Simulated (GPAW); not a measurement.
Consider Na on a Li site in Li2ZrN2.

```
Zr N Na Li
1.0
    -1.63915    2.83910    5.43381
     1.63915   -2.83910    5.43381
     6.55661    0.00000    0.00000
Zr N Na Li
4 8 1 7
Direct
  0.00238 0.00262 0.99814
  0.50026 0.50491 0.99801
  0.99807 0.99672 0.50216
  0.49832 0.49943 0.49953
  0.43106 0.76885 0.16271
  0.94457 0.27879 0.16639
  0.44469 0.78201 0.66878
  0.95023 0.27641 0.66866
  0.55518 0.22742 0.34080
  0.06757 0.71506 0.34059
  0.55323 0.23070 0.82318
  0.05318 0.72290 0.83093
  0.62784 0.96313 0.16554
  0.14379 0.47866 0.16551
  0.64369 0.97726 0.66780
  0.14439 0.47637 0.66780
  0.34751 0.03102 0.34300
  0.87365 0.50523 0.34285
  0.34864 0.03286 0.81641
  0.85865 0.52735 0.83174
```

Absorber: atom 13, with 1 N at 2.12 Å and 3 N at 2.21 Å (distorted tetrahedral; the defect atom itself). Method: GPAW, PBE, excited-electron core hole (neutral cell), 20-atom cell with 6.3 Å between holes, 4×4×3 k points, dipole transitions, Gaussian full width 0.9 eV up to 4 eV, rising linearly to 3.5 eV at 25 eV.

Question: Predict the near-edge structure at the Na K edge.

Main maxima up to 24 eV above the zero (height): 3.7 eV (1.07), 6.0 eV (1.41), 9.5 eV (1.32), 12.0 eV (1.00) and 15.9 eV (1.52). A K edge sees empty p states on the absorber. The total-energy difference is 1081.31 eV. One term is added: -12.02 eV, since the hole is spin-paired here and a spin-polarised one costs that much less in the free atom (computed apart). The photon energy is then 1069.29 eV. The tabulated edge of the element is 1070.8 eV. The functional leaves an error of a few eV in such absolute values.

The Na K spectrum (energy from the bottom of the conduction band, which holds the excited electron; intensity scaled to a mean of 1 over the first 20 eV):

| E (eV) | isotropic | ε ∥ x | ε ∥ y | ε ∥ z |
| --- | --- | --- | --- | --- |
| -2.0 | 0.00 | 0.00 | 0.00 | 0.00 |
| -1.0 | 0.00 | 0.00 | 0.00 | 0.00 |
| 0.0 | 0.11 | 0.07 | 0.08 | 0.17 |
| 1.0 | 0.32 | 0.26 | 0.28 | 0.42 |
| 2.0 | 0.52 | 0.56 | 0.54 | 0.46 |
| 3.0 | 0.69 | 0.83 | 0.91 | 0.34 |
| 4.0 | 0.98 | 1.36 | 1.34 | 0.24 |
| 5.0 | 0.90 | 0.96 | 0.94 | 0.79 |
| 6.0 | 1.41 | 1.40 | 1.38 | 1.45 |
| 7.0 | 1.10 | 1.14 | 1.06 | 1.11 |
| 8.0 | 1.20 | 1.26 | 1.27 | 1.07 |
| 9.0 | 1.27 | 1.35 | 1.38 | 1.08 |
| 10.0 | 1.24 | 1.45 | 1.46 | 0.82 |
| 11.0 | 0.98 | 1.09 | 1.12 | 0.74 |
| 12.0 | 1.00 | 0.98 | 1.00 | 1.03 |
| 13.0 | 0.98 | 0.88 | 0.87 | 1.19 |
| 14.0 | 1.12 | 0.93 | 0.95 | 1.48 |
| 15.0 | 1.39 | 1.19 | 1.21 | 1.76 |
| 16.0 | 1.52 | 1.30 | 1.28 | 1.98 |
| 17.0 | 1.29 | 1.08 | 1.04 | 1.76 |
| 18.0 | 0.91 | 0.80 | 0.77 | 1.17 |
| 19.0 | 0.71 | 0.67 | 0.66 | 0.79 |
| 20.0 | 0.64 | 0.62 | 0.63 | 0.67 |
| 21.0 | 0.64 | 0.65 | 0.65 | 0.63 |
| 22.0 | 0.66 | 0.68 | 0.68 | 0.60 |
| 23.0 | 0.66 | 0.70 | 0.69 | 0.60 |
| 24.0 | 0.65 | 0.68 | 0.68 | 0.61 |
| 25.0 | 0.64 | 0.65 | 0.66 | 0.60 |
| 26.0 | 0.64 | 0.66 | 0.68 | 0.59 |
| 27.0 | 0.66 | 0.69 | 0.71 | 0.57 |

In so small a cell the defects form an ordered array, and no site is far from one. The holes are only 6.3 Å apart, so the shape is probably not converged with cell size; no larger cell was run here. The mesh is coarse (0.37 Å⁻¹ between points), so small maxima may be mesh ripples. Lifetime broadening is put in by hand, and intensities beyond about 20 eV depend on it and on the partial waves; weight that the partial waves miss at high energy is lost.

Wall times of the underlying runs (GPAW, PBE, NaLi7Zr4N8, 20 atoms, cutoff 450 eV), all on 4 MPI ranks of Arm Neoverse V1, shared host:

| run | k-mesh | spectrum's k-mesh | empty bands | core hole | wall time |
| --- | --- | --- | --- | --- | --- |
| SCF | 4×4×3 | – | – | – | 73 s |
| core-level spectrum | 3×3×3 | 4×4×3 | 116 | XCH | 2.6 min |

[Banner, clock and machine lines of the logs are left out without a mark of their own.]

[Logs are printed without paths, hosts, clocks, repeated set-up lines and the standing remarks that a program may print on its own settings, such as how far it seeks lower states.]

[Hosts, paths, dates, database ids (printed as entryN), source tags and the programs' standing remarks are cut or masked in the printed files.]

[Lists of maxima count a maximum above −3 eV only where it reaches 4 % of the highest in the window and stands out from its surroundings by 2 % of it (1.5 % where it reaches 55 %); shoulders and weaker maxima are passed over, and of the rest the first, up to two pre-edge ones and the few strongest are named.]
